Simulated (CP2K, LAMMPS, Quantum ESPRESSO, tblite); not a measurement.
## Amorphous 83SiO2-17PbO (mol %) (150 atoms) in CP2K

Aim: run amorphous 83SiO2-17PbO (mol %) (150 atoms) in CP2K and see how near its forces come to a plane-wave reference.

Method: the method is named at each step, in CP2K 2026.2.

## (1) Starting point

The cell holds 150 atoms: 44 Si, 9 Pb and 97 O. Cell: a = 12.944 Å, b = 12.944 Å, c = 12.944 Å, α = 90.0°, β = 90.0°, γ = 90.0°. 150 atoms (44 Si, 9 Sr, 97 O) placed at random at 2.63 g/cm³, melted at 5000 K for 10 ps at fixed volume with the Morse and Coulomb pair potential with partial charges (Pedone, Malavasi, Menziani, Cormack and Segre, J. Phys. Chem. B 110, 11780 (2006)). Quenched from 5000 K to 300 K at 50 K/ps and fixed volume, held 10 ps at zero pressure, then minimised at fixed cell. Then Sr was replaced by Pb and the cell scaled by 1.008 (the potential has no terms for the new elements, so the cell is a start for a DFT relaxation).

The yardstick, on the same geometry:

| Property | Result |
| --- | --- |
| method | Kohn-Sham DFT, PBE, SSSP efficiency 1.3.0 pseudopotentials, plane waves (Quantum ESPRESSO 7.5); sssp-pbe-1.3.0-efficiency, cutoffs 60/480 Ry, Γ point |
| r.m.s. force component | 0.8971 eV/Å |
| longest force | 3.839 eV/Å |
| pressure | 1.061 GPa |
| gap (highest filled to lowest empty level) | 1.931 eV |
| time | 53 min on 1 thread of Arm Neoverse V2, shared host |
| CPU time | 53 min |

## (2) PBE, DZVP-MOLOPT-SR, 600/50 Ry, diagonalisation

Method: Kohn-Sham DFT, PBE, GTH-PBE pseudopotentials, Gaussian and plane waves, DZVP-MOLOPT-SR-GTH, diagonalisation.

Contents of input.inp:

```
&GLOBAL
  PROJECT cell
  RUN_TYPE ENERGY_FORCE
  PRINT_LEVEL LOW
&END GLOBAL
&FORCE_EVAL
  METHOD QS
  STRESS_TENSOR ANALYTICAL
  &DFT
    BASIS_SET_FILE_NAME BASIS_MOLOPT
    POTENTIAL_FILE_NAME GTH_POTENTIALS
    &MGRID
      CUTOFF 600
      REL_CUTOFF 50
      NGRIDS 5
    &END MGRID
    &QS
      EPS_DEFAULT 1.0E-12
    &END QS
    &SCF
      SCF_GUESS ATOMIC
      EPS_SCF 5.0E-06
      MAX_SCF 200
      ADDED_MOS 18
      &DIAGONALIZATION
        ALGORITHM STANDARD
      &END DIAGONALIZATION
      &SMEAR ON
        METHOD FERMI_DIRAC
        ELECTRONIC_TEMPERATURE [K] 580
      &END SMEAR
      &MIXING
        METHOD BROYDEN_MIXING
        ALPHA 0.3
        NBROYDEN 12
      &END MIXING
      &PRINT
        &RESTART OFF
        &END RESTART
      &END PRINT
    &END SCF
    &XC
      &XC_FUNCTIONAL PBE
      &END XC_FUNCTIONAL
    &END XC
    &PRINT
      &MULLIKEN ON
      &END MULLIKEN
      &HIRSHFELD ON
        SHAPE_FUNCTION DENSITY
      &END HIRSHFELD
      &MO ON
        EIGENVALUES T
        OCCUPATION_NUMBERS T
        MO_INDEX_RANGE 386 409
        &EACH
          QS_SCF 0
        &END EACH
        ADD_LAST NUMERIC
      &END MO
    &END PRINT
  &END DFT
  &SUBSYS
    &CELL
      A 12.94388 0.00000 0.00000
      B 0.00000 12.94388 0.00000
      C 0.00000 0.00000 12.94388
    &END CELL
    &COORD
      SCALED
      Si 0.70615 0.27721 0.34565
      Si 0.82718 0.00327 0.13705
      Si 0.42606 0.18984 0.03425
      Si 0.85075 0.00121 0.37817
      Si 0.98544 0.09353 0.54492
      Si 0.94025 0.26650 0.26996
      Si 0.73445 0.46989 0.22129
      Si 0.11313 0.56518 0.59477
      Si 0.38092 0.61144 0.03983
      Si 0.42918 0.44605 0.33310
      Si 0.89694 0.15582 0.83396
      Si 0.02828 0.47620 0.79901
      Si 0.18336 0.30177 0.81439
      Si 0.23835 0.48305 0.18724
      Si 0.89711 0.29688 0.62628
      Si 0.06885 0.97497 0.10394
      Si 0.51512 0.28764 0.73944
      Si 0.13285 0.12896 0.28266
      Si 0.85592 0.78926 0.86650
      Si 0.67821 0.12040 0.51283
      Si 0.33070 0.12021 0.43097
      Si 0.55037 0.62658 0.21868
      Si 0.16049 0.77749 0.68287
      Si 0.49207 0.41276 0.94335
      Si 0.81419 0.57132 0.74578
      Si 0.93948 0.89312 0.67148
      Si 0.75261 0.46993 0.54792
      Si 0.49102 0.21963 0.26601
      Si 0.51293 0.44581 0.56010
      Si 0.99070 0.51400 0.24087
      Si 0.67405 0.10624 0.75756
      Si 0.20577 0.26346 0.08671
      Si 0.11920 0.07256 0.88490
      Si 0.92004 0.58910 0.45093
      Si 0.45818 0.82067 0.30443
      Si 0.51373 0.91556 0.74825
      Si 0.69096 0.54798 0.93969
      Si 0.61740 0.78285 0.91055
      Si 0.28147 0.96483 0.74257
      Si 0.96680 0.27947 0.03432
      Si 0.93353 0.52436 0.00990
      Si 0.79850 0.79754 0.48631
      Si 0.30714 0.19119 0.65363
      Si 0.48658 0.96147 0.50319
      Pb 0.31722 0.55704 0.78401
      Pb 0.58513 0.98480 0.11562
      Pb 0.36320 0.89879 0.01695
      Pb 0.20765 0.64860 0.38011
      Pb 0.83830 0.72472 0.15363
      Pb 0.69902 0.25025 0.00603
      Pb 0.12260 0.71356 0.97991
      Pb 0.52415 0.70620 0.56161
      Pb 0.14262 0.31150 0.49546
      O 0.49395 0.90905 0.62010
      O 0.11561 0.04618 0.00714
      O 0.61598 0.21404 0.28100
[... 90 atom lines left out ...]
      O 0.31235 0.47226 0.29100
      O 0.95716 0.02969 0.43885
      O 0.65949 0.57086 0.19256
      O 0.45703 0.53515 0.62539
    &END COORD
    &KIND Si
      BASIS_SET DZVP-MOLOPT-SR-GTH-q4
      POTENTIAL GTH-PBE-q4
    &END KIND
    &KIND Pb
      BASIS_SET DZVP-MOLOPT-SR-GTH-q4
      POTENTIAL GTH-PBE-q4
    &END KIND
    &KIND O
      BASIS_SET DZVP-MOLOPT-SR-GTH-q6
      POTENTIAL GTH-PBE-q6
    &END KIND
  &END SUBSYS
  &PRINT
    &FORCES ON
    &END FORCES
    &STRESS_TENSOR ON
    &END STRESS_TENSOR
  &END PRINT
&END FORCE_EVAL
```

Run with:

```sh
$ OMP_NUM_THREADS=1 mpirun -np 4 cp2k.psmp -i input.inp > output.txt
```

Numbers of over 12 decimals in the logs are rounded to 6 here.

The log of the run:

```text
CP2K| version string:                                       CP2K version 2026.2
 CP2K| Input file name                                                 input.inp
 GLOBAL| Basis set file name                                        BASIS_MOLOPT
 GLOBAL| Potential file name                                      GTH_POTENTIALS
 GLOBAL| Run type                                                   ENERGY_FORCE
 GLOBAL| Total number of message passing processes                             4
 GLOBAL| Number of threads for this process                                    1
 TOTAL NUMBERS AND MAXIMUM NUMBERS
  Total number of            - Atomic kinds:                                   3
                             - Atoms:                                        150
                             - Shell sets:                                   150
                             - Shells:                                       750
                             - Primitive Cartesian functions:                706
                             - Cartesian basis functions:                   2100
                             - Spherical basis functions:                   1950
  Maximum angular momentum of- Orbital basis functions:                        2
                             - Local part of the GTH pseudopotential:          2
                             - Non-local part of the GTH pseudopotential:      4
 SCF PARAMETERS         Density guess:                                    ATOMIC
                        max_scf:                                             200
                        eps_scf:                                        5.00E-06
                        added MOs                                        18    0
                        Mixing method:                            BROYDEN_MIXING
                                                charge density mixing in g-space
                        Smear method:                                FERMI_DIRAC
                        Electronic temperature [K]:                        580.0
                        Electronic temperature [a.u.]:                  1.84E-03
                        Accuracy threshold:                             1.00E-10
 Extrapolation method: initial_guess
 Number of electrons:                                                        794
 Number of occupied orbitals:                                                397
 Number of molecular orbitals:                                               415
 Number of orbital functions:                                               1950
 Number of independent orbital functions:                                   1950
 SCF WAVEFUNCTION OPTIMIZATION
  Step     Update method      Convergence         Total energy    Change
     1 NoMix/Diag. 0.30E+00     1.66093305     -1767.9046552810 -1.77E+03
     2 Broy./Diag. 0.30E+00     0.31781849     -1610.8202617138  1.57E+02
     3 Broy./Diag. 0.30E+00     0.10963346     -1741.3555679011 -1.31E+02
     4 Broy./Diag. 0.30E+00     0.04732835     -1770.3546961493 -2.90E+01
[...]
16 Broy./Diag. 0.30E+00     0.00000579     -1766.8239003524 -3.11E-04
    17 Broy./Diag. 0.30E+00     0.00000439     -1766.8239250760 -2.47E-05
  *** SCF run converged in    17 steps ***
  Electronic density on regular grids:       -793.9999999999        0.0000000001
  Core density on regular grids:              793.9999999993       -0.0000000007
  Total charge density on r-space grids:       -0.0000000006
  Total charge density g-space grids:          -0.0000000006
  Overlap energy of the core charge distribution:               1.88386e-06
  Self energy of the core charge distribution:              -4545.177802
  Core Hamiltonian energy:                                   1282.552386
  Hartree energy:                                            1907.426591
  Exchange-correlation energy:                               -411.625102
  Electronic entropic energy:                                  -3.24372e-09
  Fermi energy:                                                 0.138287
  Total energy:                                             -1766.823925
  Total energy (extrapolated to T->0):                      -1766.823925
 MO| EIGENVALUES AND OCCUPATION NUMBERS
 MO|
 MO|  Index      Eigenvalue [a.u.]        Eigenvalue [eV]             Occupation
 MO|    386               0.066410               1.807095               2.000000
 MO|    387               0.067749               1.843546               2.000000
 MO|    388               0.069061               1.879258               2.000000
[...]
MO|    408               0.211249               5.748379               0.000000
 MO|    409               0.214483               5.836375               0.000000
 MO| Sum:                                                             794.000000
 MO| E(Fermi):            0.138287 a.u.          3.762970 eV
 !-----------------------------------------------------------------------------!
                     Mulliken Population Analysis
 #  Atom  Element  Kind  Atomic population                           Net charge
       1     Si       1          3.089915                              0.910085
       2     Si       1          3.257179                              0.742821
       3     Si       1          3.240726                              0.759274
[...]
149     O        3          6.552042                             -0.552042
     150     O        3          6.661178                             -0.661178
 # Total charge                            794.000000                  0.000000
 !-----------------------------------------------------------------------------!
 !-----------------------------------------------------------------------------!
                           Hirshfeld Charges
  #Atom  Element  Kind  Ref Charge     Population                    Net charge
      1       Si     1       4.000          3.446                         0.554
      2       Si     1       4.000          3.570                         0.430
      3       Si     1       4.000          3.534                         0.466
[...]
149       O      3       6.000          6.274                        -0.274
    150       O      3       6.000          6.410                        -0.410
  Total Charge                                                           -0.000
 !-----------------------------------------------------------------------------!
 ENERGY| Total FORCE_EVAL ( QS ) energy [hartree]          -1766.823840
 FORCES| Atomic forces [hartree/bohr]
 FORCES|   Atom     x               y               z               |f|
 FORCES|      1 -6.15300501E-03  1.10853157E-02 -1.19005999E-02   1.73887312E-02
 FORCES|      2  2.66449090E-02 -8.74156295E-03  2.57438059E-02   3.80671727E-02
 FORCES|      3 -7.60261222E-03  2.63143520E-02  1.62167964E-02   3.18312632E-02
[...]
FORCES|    149  6.32947584E-03  1.98014428E-02 -4.86372774E-03   2.13498302E-02
 FORCES|    150 -4.55820626E-03  2.15070616E-02  5.99554762E-03   2.27876618E-02
 FORCES| Sum     3.43975710E-03  1.54146268E-02 -3.29942603E-02
 FORCES| Total atomic force                                       3.65795553E-02
 STRESS| Analytical stress tensor [bar]
 STRESS|                        x                   y                   z
 STRESS|      x        1.51334952522E+03   5.28114633694E+03  -2.43178235682E+03
 STRESS|      y        5.28114633694E+03   1.01937414742E+04   1.01639735165E+04
 STRESS|      z       -2.43178235682E+03   1.01639735165E+04   1.69005374664E+04
 STRESS| 1/3 Trace                                             9.53587615527E+03
```

Banners, paths, timers and routine set-up lines are dropped from the logs unmarked, and long logs keep their key lines alone; longer cuts are marked.

Compared with the plane-wave run:

| Quantity | Value |
| --- | --- |
| r.m.s. force component | 0.8861 eV/Å |
| r.m.s. difference of force components | 99.06 meV/Å |
| longest difference of force vectors | 452.3 meV/Å |
| force difference over r.m.s. force | 11.04 % |
| slope of forces against the reference's | 0.9817 |
| correlation of force components | 0.9939 |
| gap (highest filled to lowest empty level) | 1.782 eV |
| gap difference | -0.1491 eV |
| pressure | 0.9536 GPa |
| pressure difference | -0.1071 GPa |

Length of the force difference by element (eV/Å):

```tsv
element	atoms	mean	most
O	97	0.14	0.30
Pb	9	0.11	0.21
Si	44	0.19	0.45
```

Levels nearest the highest filled one (eV from it): -1.07, -1.04, -1.00, -0.84, -0.84, -0.82, -0.73, -0.51, -0.50, -0.34, -0.13, 0.00, 1.78, 1.82, 2.06, 2.11, 2.16, 2.27, 2.30, 2.39, 2.55, 2.65, 2.87, 2.96.

A closer look about Pb52, one of the 9 Pb atoms: 9 atoms, nearest first, numbered in the order of the input, with positions taken from that point.

```tsv
atom	x	y	z	distance (Å)	bonds	Hirshfeld charge (e)	Fx	Fy	Fz (eV/Å)
Pb52	0.00	0.00	0.00	0.00	2	0.77	1.39	0.39	-0.58
O70	2.06	1.03	-0.64	2.39	2	-0.40	-3.49	-0.87	0.57
O150	-0.87	-2.21	0.83	2.52	2	-0.41	-0.23	1.11	0.31
O54	-0.39	2.63	0.76	2.76	2	-0.27	-0.01	-0.88	0.01
O76	-0.36	2.24	-1.94	2.98	2	-0.27	0.91	-0.61	0.43
O114	1.38	-2.91	-0.45	3.25	2	-0.27	-0.50	0.17	-0.88
O116	0.46	1.31	3.02	3.32	2	-0.29	-0.37	-0.44	-0.54
Si29	-0.15	-3.37	-0.02	3.37	4	0.49	0.40	0.36	0.51
Si44	-0.49	3.30	-0.76	3.42	4	0.54	0.53	1.81	-0.08
```

Forces lie 11 % from the reference's.

The forces add up to 1.9 eV/Å instead of zero, usually a sign of too coarse a grid.

## (3) GFN1-xTB, OT DIIS

Method: GFN1-xTB tight binding (the program's own implementation), orbital transformation.

Contents of input.inp:

```
&GLOBAL
  PROJECT cell
  RUN_TYPE ENERGY_FORCE
  PRINT_LEVEL LOW
&END GLOBAL
&FORCE_EVAL
  METHOD QS
  STRESS_TENSOR ANALYTICAL
  &DFT
    &QS
      METHOD XTB
      &XTB
        GFN_TYPE 1
        DO_EWALD T
        CHECK_ATOMIC_CHARGES F
      &END XTB
    &END QS
    &SCF
      SCF_GUESS ATOMIC
      EPS_SCF 1.0E-06
      MAX_SCF 30
      &OT
        MINIMIZER DIIS
        PRECONDITIONER FULL_SINGLE_INVERSE
      &END OT
      &OUTER_SCF
        EPS_SCF 1.0E-06
        MAX_SCF 8
      &END OUTER_SCF
      &PRINT
        &RESTART OFF
        &END RESTART
      &END PRINT
    &END SCF
    &PRINT
      &MULLIKEN ON
      &END MULLIKEN
      &MO_CUBES
        NHOMO 1
        NLUMO 4
        WRITE_CUBE F
      &END MO_CUBES
    &END PRINT
  &END DFT
  &SUBSYS
    &CELL
      A 12.94388 0.00000 0.00000
      B 0.00000 12.94388 0.00000
      C 0.00000 0.00000 12.94388
    &END CELL
    &COORD
      Si 9.14032 3.58817 4.47405
      Si 10.70692 0.04233 1.77396
      Si 5.51487 2.45727 0.44333
      Si 11.01201 0.01566 4.89499
      Si 12.75542 1.21064 7.05338
      Si 12.17048 3.44954 3.49433
      Si 9.50663 6.08220 2.86435
      Si 1.46434 7.31562 7.69863
      Si 4.93058 7.91441 0.51555
      Si 5.55525 5.77362 4.31161
      Si 11.60988 2.01692 10.79468
      Si 0.36605 6.16388 10.34229
      Si 2.37339 3.90607 10.54137
      Si 3.08517 6.25254 2.42361
      Si 11.61208 3.84278 8.10649
      Si 0.89119 12.61989 1.34539
      Si 6.66765 3.72318 9.57122
      Si 1.71959 1.66924 3.65872
      Si 11.07893 10.21609 11.21587
      Si 8.77867 1.55844 6.63801
[... 126 atom lines left out ...]
      O 4.04302 6.11288 3.76667
      O 12.38936 0.38430 5.68042
      O 8.53636 7.38914 2.49247
      O 5.91574 6.92692 8.09497
    &END COORD
  &END SUBSYS
  &PRINT
    &FORCES ON
    &END FORCES
    &STRESS_TENSOR ON
    &END STRESS_TENSOR
  &END PRINT
&END FORCE_EVAL
```

Run with:

```sh
$ OMP_NUM_THREADS=2 cp2k.psmp -i input.inp > output.txt
```

The log of the run:

```text
CP2K| version string:                                       CP2K version 2026.2
 CP2K| Input file name                                                 input.inp
 GLOBAL| Basis set file name                                           BASIS_SET
 GLOBAL| Potential file name                                           POTENTIAL
[... lines left out ...]
 Number of electrons:                                                        794
[... lines left out ...]
  Step     Update method    Convergence         Total energy    Change
[... lines left out ...]
  *** SCF run converged in    17 steps ***
[... lines left out ...]
  Total energy:                                              -567.587577
[... lines left out ...]
  outer SCF loop converged in   1 iterations or   17 steps
[... lines left out ...]
 Fermi Energy [eV] :   -1.923779
 ENERGY| Total FORCE_EVAL ( QS ) energy [hartree]           -567.587577
[... lines left out ...]
 FORCES|      1 -7.97629354E-03  8.17733202E-03  5.73420643E-03   1.27816721E-02
 FORCES|      2  1.85351182E-02  3.78113476E-03  5.33094466E-03   1.96536652E-02
 FORCES|      3  8.18154638E-03  3.81706000E-03 -2.51530557E-03   9.37200141E-03
[...]
FORCES|    149  6.72990487E-03  1.74474489E-02 -4.53545578E-03   1.92425427E-02
 FORCES|    150 -2.04869666E-02  3.42751246E-02  2.62259419E-02   4.77734235E-02
 FORCES| Sum     4.15639745E-15  5.48172618E-16 -1.99493200E-15
 FORCES| Total atomic force                                       4.64283175E-15
 STRESS| Analytical stress tensor [bar]
 STRESS|                        x                   y                   z
 STRESS|      x        7.39350310856E+03  -7.65326532198E+03  -2.12191648751E+03
 STRESS|      y       -7.65326532198E+03   1.23137629761E+04  -8.06939920384E+02
 STRESS|      z       -2.12191648751E+03  -8.06939920384E+02   1.49632566866E+04
 STRESS| 1/3 Trace                                             1.15568409237E+04
```

Numbers from this run, and their distance from the reference:

```yaml
r_m_s_force_component: 0.8959 eV/Å
r_m_s_difference_of_force_components: 491.4 meV/Å
longest_difference_of_force_vectors: 2082 meV/Å
force_difference_over_r_m_s_force: 54.78 %
slope_of_forces_against_the_reference_s: 0.8486
correlation_of_force_components: 0.8498
pressure: 1.156 GPa
pressure_difference: 0.095 GPa
```

Against the first run (11 %), the force difference from the reference is 55 %; the model has changed, so this is no error of the program alone.

(Part 1 of 3 ends here.)

[Also dropped from logs without a mark: logging warnings of Python, and SIESTA's first energy breakdown and zero terms.]

[Logs are printed without paths, hosts, clocks, repeated set-up lines and the standing remarks that a program may print on its own settings, such as how far it seeks lower states.]

[Hosts, paths, dates, database ids (printed as entryN), source tags and the programs' standing remarks are cut or masked in the printed files.]
